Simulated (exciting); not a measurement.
# O K-edge absorption of ThSO, all-electron BSE, part 2 of 3

Wanted: the near-edge spectrum and the bound core excitons at the O K edge of ThSO.

exciting sodium; X-ray absorption, core-level Bethe-Salpeter equation, exchange and statically screened direct term, Tamm-Dancoff, all-electron LAPW+lo LDA.

So far: The structure; Ground state; A richer basis for the empty states.

## (4) Screening, kernels and BSE for O atom 5

The absorber has 4 Th at 2.40 Å (tetrahedral, site symmetry -4m2).

Input file input.xml:

```
<input>
  <title>ThSO</title>
  <structure speciespath="." autormt="false" epslat="1.0e-5">
    <crystal>
      <basevect>7.4889846305 0.0000000000 0.0000000000</basevect>
      <basevect>0.0000000000 7.4889846305 0.0000000000</basevect>
      <basevect>0.0000000000 0.0000000000 12.7480924344</basevect>
    </crystal>
    <species speciesfile="Th.xml" rmt="2.464">
      <atom coord="0.5000000000 0.0000000000 0.8000000000"/>
      <atom coord="0.0000000000 0.5000000000 0.2000000000"/>
    </species>
    <species speciesfile="S.xml" rmt="2.300">
      <atom coord="0.5000000000 0.0000000000 0.3530000000"/>
      <atom coord="0.0000000000 0.5000000000 0.6470000000"/>
    </species>
    <species speciesfile="O.xml" rmt="1.930">
      <atom coord="0.5000000000 0.5000000000 0.0000000000"/>
      <atom coord="0.0000000000 0.0000000000 0.0000000000"/>
    </species>
  </structure>
  <groundstate do="skip" xctype="LDA_PW" ngridk="4 4 2" rgkmax="7" gmaxvr="14" nempty="8" swidth="0.001" maxscl="100" epsengy="1e-5"/>
  <xs xstype="BSE" ngridk="3 3 2" ngridq="3 3 2" vkloff="0.097 0.273 0.493" rgkmax="7" nempty="64" gqmax="3" lmaxapwwf="5" lmaxemat="2" broad="0.01654" tevout="true">
    <energywindow intv="18.026 19.643" points="439"/>
    <screening screentype="full" nempty="91"/>
    <BSE xas="true" xasspecies="3" xasatom="1" xasedge="K" bsetype="singlet" nstlxas="1 60"/>
    <qpointset>
      <qpoint>0 0 0</qpoint>
    </qpointset>
    <plan>
      <doonly task="xsgeneigvec"/>
      <doonly task="writepmatxs"/>
      <doonly task="scrgeneigvec"/>
      <doonly task="scrwritepmat"/>
      <doonly task="screen"/>
      <doonly task="scrcoulint"/>
      <doonly task="exccoulint"/>
    </plan>
  </xs>
</input>
```

Input file input.xml for the last start (plan only):

```
  <plan>
    <doonly task="bse"/>
  </plan>
```

Started as:

```bash
$ OMP_NUM_THREADS=1 mpirun -n 4 exciting
$ OMP_NUM_THREADS=4 exciting
```

Numbers of over 12 decimals in the logs are rounded to 6 here.

Output:

```text
| EXCITING SODIUM started for task xsgeneigvec ( 301)                          =
One-shot GS runs for BSE calculations
One-shot GS runs for k+qmt/2 grids
Info(xsgeneigvec): Generating eigenvectors for Q-point      1
Info(xsgeneigvec): Generation of eigenvectors finished
| EXCITING SODIUM started for task writepmatxs ( 320)                          =
Info(writepmatxs): Momentum matrix elements finished
| EXCITING SODIUM started for task scrgeneigvec ( 401)                         =
One-shot GS runs for BSE calculations
One-shot GS runs for k+qmt/2 grids
Info(xsgeneigvec): Generating eigenvectors for Q-point      1
Using screening GS parameters.
Info(xsgeneigvec): Generation of eigenvectors finished
| EXCITING SODIUM started for task scrwritepmat ( 420)                         =
Info(writepmatxs): Momentum matrix elements finished
Info(scrwritepmat): Momentum matrix elements for screening finished
| EXCITING SODIUM started for task screen ( 430)                               =
Info(screenlauncher): Calculating screening for unshifted q-grid.
Info(screenlauncher): Number of q points:       6
Info(screenlauncher): lowest (partially)  unoccupied state:     35
Info(screenlauncher): highest (partially) occupied state  :     34
Info(screenlauncher): number of occupied states considered:   34
Info(screenlauncher): number of unoccupied states considered:   92
Info(screenlauncher): Starting loop over q-points
Info(screenlauncher): Screening for unshifted q-grid finished
Info(screenlauncher): Screening finished
| EXCITING SODIUM started for task scrcoulint ( 440)                           =
Info(scrcoulintlauncher): Setting up screened Coulomb interaction matrix W.
Info(scrcoulintlauncher): Using momentum transfer vectors from list :   1 to  1
Info(scrcoulintlauncher): Calculating screened Coulomb interaction matrix W
Info(scrcoulintlauncher): Momentum transfer list index: iqmt=  1
Info(scrcoulintlauncher): Momentum transfer: vqmtl=   0.000   0.000   0.000
Info(scrcoulintlauncher): Calculating RR block of W
Info(scrcoulint): Inspecting occupations...
Info(setranges_modxs): Number of non-reduced k-points:       18
Info(setranges_modxs): Number of states considered:       99
Info(setranges_modxs): Number of (partially) occupied states:        2
Info(setranges_modxs): Highest (partially) occupied states:       34
Info(setranges_modxs): Number of (partially) unoccupied states:       65
Info(setranges_modxs): Lowest (partially) unoccupied states:       35
Info(scrcoulint): Selecting transitions...
Info(select_transitions): Inspecting transitions in the  band interval:
  lowest occupied state:   1
  highest occupied state:   2
  lowest unoccupied state:  35
  highest unoccupied state:  94
  Opening gap with a scissor of:      0.000/H      0.000/eV
Info(select_transitions): Number of participating transitions:    2160
Info(scrcoulint): Size of file SCCLI will be about     0.036693 GB
Info(scrcoulint): Using q-grid
Info(scrcoulint): Number of reduced q-points:      6
Info(scrcoulint): Number of non-reduced q-points:     18
Info(scrcoulint): Calculating W(G1,G2,qr) fourier coefficients
Info(scrcoulint): Calculating W matrix elements
Info(scrcoulintlauncher): Screened coulomb interaction finished for iqmt=   1
| EXCITING SODIUM started for task exccoulint ( 441)                           =
Info(exccoulintlauncher): Setting up exchange interaction matrix V.
Info(exccoulintlauncher): Using momentum transfer vectors from list :   1 to  1
Info(exccoulintlauncher):Calculating exchange interaction matrix V
Info(exccoulintlauncher): Momentum transfer list index: iqmt=  1
Info(exccoulintlauncher): Momentum transfer: vqmtl=   0.000   0.000   0.000
Info(exccoulintlauncher): Calculating RR block of V
Info(exccoulint): Inspecting occupations...
Info(setranges_modxs): Number of non-reduced k-points:       18
Info(setranges_modxs): Number of states considered:       99
Info(setranges_modxs): Number of (partially) occupied states:        2
Info(setranges_modxs): Highest (partially) occupied states:       34
Info(setranges_modxs): Number of (partially) unoccupied states:       65
Info(setranges_modxs): Lowest (partially) unoccupied states:       35
Info(exccoulint): Selecting transitions...
Info(select_transitions): Inspecting transitions in the  band interval:
  lowest occupied state:   1
  highest occupied state:   2
  lowest unoccupied state:  35
  highest unoccupied state:  94
  Opening gap with a scissor of:      0.000/H      0.000/eV
Info(select_transitions): Number of participating transitions:    2160
Info(exccoulint): Size of file EXCLI will be about     0.036693 GB
Info(exccoulint): Generating plane wave matrix elements for momentum transfer iqmt=   1
  Timing (in seconds)	   :     329.045
Info(exccoulint): Generating V matrix elements
Info(exccoulint): Zeroing Coulomb potential at G+qmt index:  1
Info(exccoulintlauncher): Exchange interaction finished for iqmt=   1
| EXCITING SODIUM started for task bse ( 445)                                  =
Info(bselauncher): Init time:    1.224649
Info(bselauncher): Setting up and diagonalizing BSE Hamiltonian.
Info(bselauncher): Using momentum transfer vectors from list :   1 to  1
Info(bselauncher): Distributing qmt-points over   1 processes.
Info(bselauncher): BSE type: singlet
Info(bselauncher): Momentum transfer list index: iqmt=  1
Info(bselauncher): Momentum transfer: vqmtl=   0.000   0.000   0.000
Info(bse): Inspecting occupations...
Info(setranges_modxs): Number of non-reduced k-points:       18
Info(setranges_modxs): Number of states considered:       99
Info(setranges_modxs): Number of (partially) occupied states:        2
Info(setranges_modxs): Highest (partially) occupied states:       34
Info(setranges_modxs): Number of (partially) unoccupied states:       65
Info(setranges_modxs): Lowest (partially) unoccupied states:       35
Info(select_transitions): Inspecting transitions in the  band interval:
  lowest occupied state:   1
  highest occupied state:   2
  lowest unoccupied state:  35
  highest unoccupied state:  94
  Opening gap with a scissor of:      0.000/H      0.000/eV
Info(select_transitions): Number of participating transitions:    2160
Info(bse): Selecting transitions...
Info(bse):bsegap (eV):   502.941482
Info(bse): Assembling BSE matrix
  RR/RA blocks of global BSE-Hamiltonian:
  Size of the Hamiltonian:    2160
  Number of k-points:      18
  Distributing matrix to   1 processes
  Local matrix shape   2160 x  2160
Info(bse): max local RAM needed for BSE matrices ~     0.069523 GB
Info(setup_bse_block): Setting up RR part of hamiltonian
Info(setup_bse_block): Singlet spin state
Info(bse): Diagonalizing RR Hamiltonian (TDA)
Info(bse): Invoking Lapack routine ZHEEVR
      2160 eigen solutions found in the interval:
         i1=       1 i2=    2160
Info(bse): Writing excition energies and oscillator strengths to text file.
Info(makespectrum_dist): Making spectrum using formula for coupling with time reversed AR basis.
Info(makespectrum_dist): Using formalism for vanishing momentum transfer.
Info(writederived): Writing quantities derived from the macroscopic dielectric function.
Info(bselauncher): Spectrum finished for iqmt=  1
Info(bselauncher): All done for BSE type singlet
```

The job ended after 9.1 min (4 MPI ranks of Arm Neoverse V2, shared host).

Wall time by task: xsgeneigvec 9.4 s, writepmatxs 6.1 s, scrgeneigvec 6.3 s, scrwritepmat 5 s, screen 77 s, scrcoulint 96 s, exccoulint 5.6 min, bse 6.7 s.

The O K spectrum of O atom 5 (energy from the Kohn–Sham onset, core level to the lowest empty state found on the meshes used, 502.52 eV; the ground-state mesh sets it, and the shifted mesh has its lowest transition 0.42 eV above it; Im ε scaled to the maximum of the singlet run; cut below the end of the band set):

```tsv
E (eV)	isotropic	ε ⊥ c	ε ∥ c
-3.0	0.02	0.02	0.03
-2.5	0.03	0.03	0.03
-2.0	0.04	0.04	0.04
-1.5	0.05	0.04	0.06
-1.0	0.07	0.06	0.08
-0.5	0.10	0.09	0.12
0.0	0.18	0.15	0.23
0.5	0.34	0.30	0.43
1.0	0.70	0.66	0.77
1.5	0.95	0.82	1.20
2.0	0.92	0.83	1.09
2.5	0.73	0.70	0.79
3.0	0.57	0.58	0.56
3.5	0.64	0.70	0.52
4.0	0.88	0.98	0.69
4.5	0.96	0.96	0.96
5.0	0.96	0.89	1.11
5.5	0.68	0.67	0.71
6.0	0.56	0.56	0.56
6.5	0.43	0.45	0.38
7.0	0.34	0.37	0.29
7.5	0.31	0.35	0.21
8.0	0.30	0.34	0.22
8.5	0.29	0.30	0.28
9.0	0.27	0.25	0.30
9.5	0.23	0.24	0.22
10.0	0.26	0.30	0.18
10.5	0.26	0.31	0.16
11.0	0.28	0.33	0.17
11.5	0.27	0.30	0.20
12.0	0.24	0.26	0.22
12.5	0.21	0.22	0.20
13.0	0.21	0.20	0.22
13.5	0.21	0.20	0.24
14.0	0.19	0.19	0.19
14.5	0.20	0.19	0.21
15.0	0.23	0.23	0.21
15.5	0.25	0.26	0.21
16.0	0.19	0.20	0.17
16.5	0.15	0.15	0.15
17.0	0.15	0.13	0.17
17.5	0.15	0.12	0.19
18.0	0.15	0.12	0.20
18.5	0.21	0.19	0.26
19.0	0.24	0.24	0.24
19.5	0.21	0.20	0.21
20.0	0.17	0.16	0.19
20.5	0.14	0.14	0.14
21.0	0.13	0.13	0.13
21.5	0.11	0.09	0.14
22.0	0.10	0.08	0.14
22.5	0.09	0.07	0.12
23.0	0.08	0.07	0.12
23.5	0.08	0.07	0.10
24.0	0.08	0.08	0.09
```

Maxima (height): 1.7 eV (0.96), 4.8 eV (1.00), 10.9 eV (0.28), 15.3 eV (0.25) and 18.9 eV (0.25).

The Hamiltonian has 2160 rows. The lowest groups of eigenvalues and the brightest ones, on the scale above (the program counts from the shifted mesh's onset, 0.42 eV higher). Core spinors bring spin-forbidden partners, so dark means forbidden by spin or by symmetry, and the shifted mesh splits states that symmetry would keep together:

```tsv
energy (eV)	states within 10 meV	relative strength
-0.039	2	0.011
0.066	2	0.11
0.728	2	0.21
0.802	2	0.58
0.888	2	0.17
0.996	2	0.075
1.038	2	0.58
1.187	2	0.64
1.516	2	0.66
4.829	2	0.63
4.901	2	0.71
4.953	2	1.00
5.013	4	0.71
```

## (5) Independent particles

input.xml: that of step 4 with these lines changed.

```diff
@@ -25,3 +25,3 @@
     <screening screentype="full" nempty="91"/>
-    <BSE xas="true" xasspecies="3" xasatom="1" xasedge="K" bsetype="singlet" nstlxas="1 60"/>
+    <BSE xas="true" xasspecies="3" xasatom="1" xasedge="K" bsetype="IP" nstlxas="1 60"/>
     <qpointset>
@@ -30,9 +30,3 @@
     <plan>
-      <doonly task="xsgeneigvec"/>
-      <doonly task="writepmatxs"/>
-      <doonly task="scrgeneigvec"/>
-      <doonly task="scrwritepmat"/>
-      <doonly task="screen"/>
-      <doonly task="scrcoulint"/>
-      <doonly task="exccoulint"/>
+      <doonly task="bse"/>
     </plan>
```

Started as:

```bash
$ OMP_NUM_THREADS=4 exciting
```

Output:

```text
| EXCITING SODIUM started for task bse ( 445)                                  =
Info(bselauncher): Init time:    1.221129
Info(bselauncher): Setting up and diagonalizing BSE Hamiltonian.
Info(bselauncher): Using momentum transfer vectors from list :   1 to  1
Info(bselauncher): Distributing qmt-points over   1 processes.
Info(bselauncher): BSE type: IP
Info(bselauncher): Momentum transfer list index: iqmt=  1
Info(bselauncher): Momentum transfer: vqmtl=   0.000   0.000   0.000
Info(bse): Inspecting occupations...
Info(setranges_modxs): Number of non-reduced k-points:       18
[...]
highest unoccupied state:  94
  Opening gap with a scissor of:      0.000/H      0.000/eV
Info(select_transitions): Number of participating transitions:    2160
Info(bse): Selecting transitions...
Info(bse):bsegap (eV):   502.941482
Info(bse): IP requested, nothing much to do
Info(bse): Writing excition energies and oscillator strengths to text file.
Info(makespectrum_dist): Making spectrum using formula for coupling with time reversed AR basis.
Info(makespectrum_dist): Using formalism for vanishing momentum transfer.
Info(writederived): Writing quantities derived from the macroscopic dielectric function.
Info(bselauncher): Spectrum finished for iqmt=  1
Info(bselauncher): All done for BSE type IP
```

The job ended after 3 s (4 threads).

Maxima (height): 3.2 eV (0.56), 6.6 eV (0.88), 12.0 eV (0.36), 16.0 eV (0.33) and 19.9 eV (0.31). The spectrum differs from the singlet run by 60 % r.m.s. Moving the earlier curve by +1.8 eV leaves 29 %. The highest maximum lies at 6.6 eV (0.88), against 4.8 eV (1.00).

## (6) Exchange alone

input.xml: that of step 5 with these lines changed.

```diff
@@ -25,3 +25,3 @@
     <screening screentype="full" nempty="91"/>
-    <BSE xas="true" xasspecies="3" xasatom="1" xasedge="K" bsetype="IP" nstlxas="1 60"/>
+    <BSE xas="true" xasspecies="3" xasatom="1" xasedge="K" bsetype="RPA" nstlxas="1 60"/>
     <qpointset>
```

Started as:

```bash
$ OMP_NUM_THREADS=4 exciting
```

Output:

```text
| EXCITING SODIUM started for task bse ( 445)                                  =
Info(bselauncher): Init time:    1.221384
Info(bselauncher): Setting up and diagonalizing BSE Hamiltonian.
Info(bselauncher): Using momentum transfer vectors from list :   1 to  1
Info(bselauncher): Distributing qmt-points over   1 processes.
Info(bselauncher): BSE type: RPA
Info(bselauncher): Momentum transfer list index: iqmt=  1
Info(bselauncher): Momentum transfer: vqmtl=   0.000   0.000   0.000
Info(bse): Inspecting occupations...
Info(setranges_modxs): Number of non-reduced k-points:       18
[...]
Info(setup_bse_block): Setting up RR part of hamiltonian
Info(setup_bse_block): Using RPA approximation
Info(bse): Diagonalizing RR Hamiltonian (TDA)
Info(bse): Invoking Lapack routine ZHEEVR
      2160 eigen solutions found in the interval:
         i1=       1 i2=    2160
Info(bse): Writing excition energies and oscillator strengths to text file.
Info(makespectrum_dist): Making spectrum using formula for coupling with time reversed AR basis.
Info(makespectrum_dist): Using formalism for vanishing momentum transfer.
Info(writederived): Writing quantities derived from the macroscopic dielectric function.
Info(bselauncher): Spectrum finished for iqmt=  1
Info(bselauncher): All done for BSE type RPA
```

The job ended after 7.5 s (4 threads).

Maxima (height): 3.3 eV (0.54), 6.7 eV (0.88), 12.0 eV (0.37), 16.0 eV (0.34) and 19.9 eV (0.32). The spectrum differs from the independent-particle run by 3 % r.m.s.

## (7) Broadening

Changed against the first singlet run: half width (eV) from 0.45 to 1.35.

input.xml: that of step 6 with these lines changed.

```diff
@@ -22,6 +22,6 @@
   <groundstate do="skip" xctype="LDA_PW" ngridk="4 4 2" rgkmax="7" gmaxvr="14" nempty="8" swidth="0.001" maxscl="100" epsengy="1e-5"/>
-  <xs xstype="BSE" ngridk="3 3 2" ngridq="3 3 2" vkloff="0.097 0.273 0.493" rgkmax="7" nempty="64" gqmax="3" lmaxapwwf="5" lmaxemat="2" broad="0.01654" tevout="true">
+  <xs xstype="BSE" ngridk="3 3 2" ngridq="3 3 2" vkloff="0.097 0.273 0.493" rgkmax="7" nempty="64" gqmax="3" lmaxapwwf="5" lmaxemat="2" broad="0.04961" tevout="true">
     <energywindow intv="18.026 19.643" points="439"/>
     <screening screentype="full" nempty="91"/>
-    <BSE xas="true" xasspecies="3" xasatom="1" xasedge="K" bsetype="RPA" nstlxas="1 60"/>
+    <BSE xas="true" xasspecies="3" xasatom="1" xasedge="K" bsetype="singlet" nstlxas="1 60"/>
     <qpointset>
```

Started as:

```bash
$ OMP_NUM_THREADS=4 exciting
```

Output:

```text
| EXCITING SODIUM started for task bse ( 445)                                  =
Info(bselauncher): Init time:    1.220634
Info(bselauncher): Setting up and diagonalizing BSE Hamiltonian.
Info(bselauncher): Using momentum transfer vectors from list :   1 to  1
Info(bselauncher): Distributing qmt-points over   1 processes.
Info(bselauncher): BSE type: singlet
Info(bselauncher): Momentum transfer list index: iqmt=  1
Info(bselauncher): Momentum transfer: vqmtl=   0.000   0.000   0.000
Info(bse): Inspecting occupations...
[...]
Info(setup_bse_block): Setting up RR part of hamiltonian
Info(setup_bse_block): Singlet spin state
Info(bse): Diagonalizing RR Hamiltonian (TDA)
Info(bse): Invoking Lapack routine ZHEEVR
      2160 eigen solutions found in the interval:
         i1=       1 i2=    2160
Info(bse): Writing excition energies and oscillator strengths to text file.
Info(makespectrum_dist): Making spectrum using formula for coupling with time reversed AR basis.
Info(makespectrum_dist): Using formalism for vanishing momentum transfer.
Info(writederived): Writing quantities derived from the macroscopic dielectric function.
Info(bselauncher): Spectrum finished for iqmt=  1
Info(bselauncher): All done for BSE type singlet
```

The job ended after 7.5 s (4 threads).

The spectrum differs from the singlet run by 25 % r.m.s. The highest maximum lies at 4.4 eV (0.69), against 4.8 eV (1.00). Only the width of each line changes; the area stays. A table step wider than the lines misses their tops.

```tsv
E (eV)	first run	this run
-9.0	0.01	0.02
-8.0	0.01	0.02
-7.0	0.01	0.03
-6.0	0.01	0.03
-5.0	0.01	0.04
-4.0	0.02	0.05
-3.0	0.02	0.07
-2.0	0.04	0.10
-1.0	0.07	0.16
0.0	0.18	0.29
1.0	0.70	0.51
2.0	0.92	0.63
3.0	0.57	0.62
4.0	0.88	0.67
5.0	0.96	0.66
6.0	0.56	0.52
7.0	0.34	0.40
8.0	0.30	0.33
9.0	0.27	0.29
10.0	0.26	0.27
11.0	0.28	0.26
12.0	0.24	0.24
13.0	0.21	0.22
14.0	0.19	0.21
15.0	0.23	0.20
16.0	0.19	0.19
17.0	0.15	0.17
18.0	0.15	0.17
19.0	0.24	0.18
20.0	0.17	0.16
21.0	0.13	0.13
22.0	0.10	0.11
23.0	0.08	0.10
24.0	0.08	0.09
```

## (8) Local-field cutoff

Changed against the first singlet run: cutoff of the kernels (bohr⁻¹) from 3 to 2.

input.xml: that of step 7 with these lines changed.

```diff
@@ -22,3 +22,3 @@
   <groundstate do="skip" xctype="LDA_PW" ngridk="4 4 2" rgkmax="7" gmaxvr="14" nempty="8" swidth="0.001" maxscl="100" epsengy="1e-5"/>
-  <xs xstype="BSE" ngridk="3 3 2" ngridq="3 3 2" vkloff="0.097 0.273 0.493" rgkmax="7" nempty="64" gqmax="3" lmaxapwwf="5" lmaxemat="2" broad="0.04961" tevout="true">
+  <xs xstype="BSE" ngridk="3 3 2" ngridq="3 3 2" vkloff="0.097 0.273 0.493" rgkmax="7" nempty="64" gqmax="2" lmaxapwwf="5" lmaxemat="2" broad="0.01654" tevout="true">
     <energywindow intv="18.026 19.643" points="439"/>
@@ -30,3 +30,6 @@
     <plan>
-      <doonly task="bse"/>
+      <doonly task="xsgeneigvec"/>
+      <doonly task="screen"/>
+      <doonly task="scrcoulint"/>
+      <doonly task="exccoulint"/>
     </plan>
```

Input file input.xml for the last start (plan only):

```
  <plan>
    <doonly task="bse"/>
  </plan>
```

Started as:

```bash
$ OMP_NUM_THREADS=1 mpirun -n 4 exciting
$ OMP_NUM_THREADS=4 exciting
```

Output:

```text
| EXCITING SODIUM started for task xsgeneigvec ( 301)                          =
One-shot GS runs for BSE calculations
One-shot GS runs for k+qmt/2 grids
Info(xsgeneigvec): Generating eigenvectors for Q-point      1
Info(xsgeneigvec): Generation of eigenvectors finished
| EXCITING SODIUM started for task screen ( 430)                               =
Info(screenlauncher): Calculating screening for unshifted q-grid.
Info(screenlauncher): Number of q points:       6
Info(screenlauncher): lowest (partially)  unoccupied state:     35
[...]
Info(setup_bse_block): Setting up RR part of hamiltonian
Info(setup_bse_block): Singlet spin state
Info(bse): Diagonalizing RR Hamiltonian (TDA)
Info(bse): Invoking Lapack routine ZHEEVR
      2160 eigen solutions found in the interval:
         i1=       1 i2=    2160
Info(bse): Writing excition energies and oscillator strengths to text file.
Info(makespectrum_dist): Making spectrum using formula for coupling with time reversed AR basis.
Info(makespectrum_dist): Using formalism for vanishing momentum transfer.
Info(writederived): Writing quantities derived from the macroscopic dielectric function.
Info(bselauncher): Spectrum finished for iqmt=  1
Info(bselauncher): All done for BSE type singlet
```

It took 5.2 min on 4 MPI ranks.

Wall time by task: xsgeneigvec 12 s, screen 71 s, scrcoulint 98 s, exccoulint 2 min, bse 7.5 s.

These settings are cheaper. Against the singlet run the r.m.s. difference is 8 %. The kernels miss the short-range part of the Coulomb interaction, its components above their cutoff.

```tsv
E (eV)	first run	this run
-3.0	0.02	0.02
-2.0	0.04	0.03
-1.0	0.07	0.06
0.0	0.18	0.15
1.0	0.70	0.57
2.0	0.92	0.87
3.0	0.57	0.56
4.0	0.88	0.84
5.0	0.96	1.02
6.0	0.56	0.61
7.0	0.34	0.36
8.0	0.30	0.31
9.0	0.27	0.28
10.0	0.26	0.26
11.0	0.28	0.29
12.0	0.24	0.26
13.0	0.21	0.22
14.0	0.19	0.20
15.0	0.23	0.23
16.0	0.19	0.20
17.0	0.15	0.16
18.0	0.15	0.16
19.0	0.24	0.26
20.0	0.17	0.18
21.0	0.13	0.13
22.0	0.10	0.10
23.0	0.08	0.09
24.0	0.08	0.08
```

(Continued in part 3 of 3.)

[Banner, clock and machine lines of the logs are left out without a mark of their own.]

[Logs are printed without paths, hosts, clocks, repeated set-up lines and the standing remarks that a program may print on its own settings, such as how far it seeks lower states.]

[Hosts, paths, dates, database ids (printed as entryN), source tags and the programs' standing remarks are cut or masked in the printed files.]
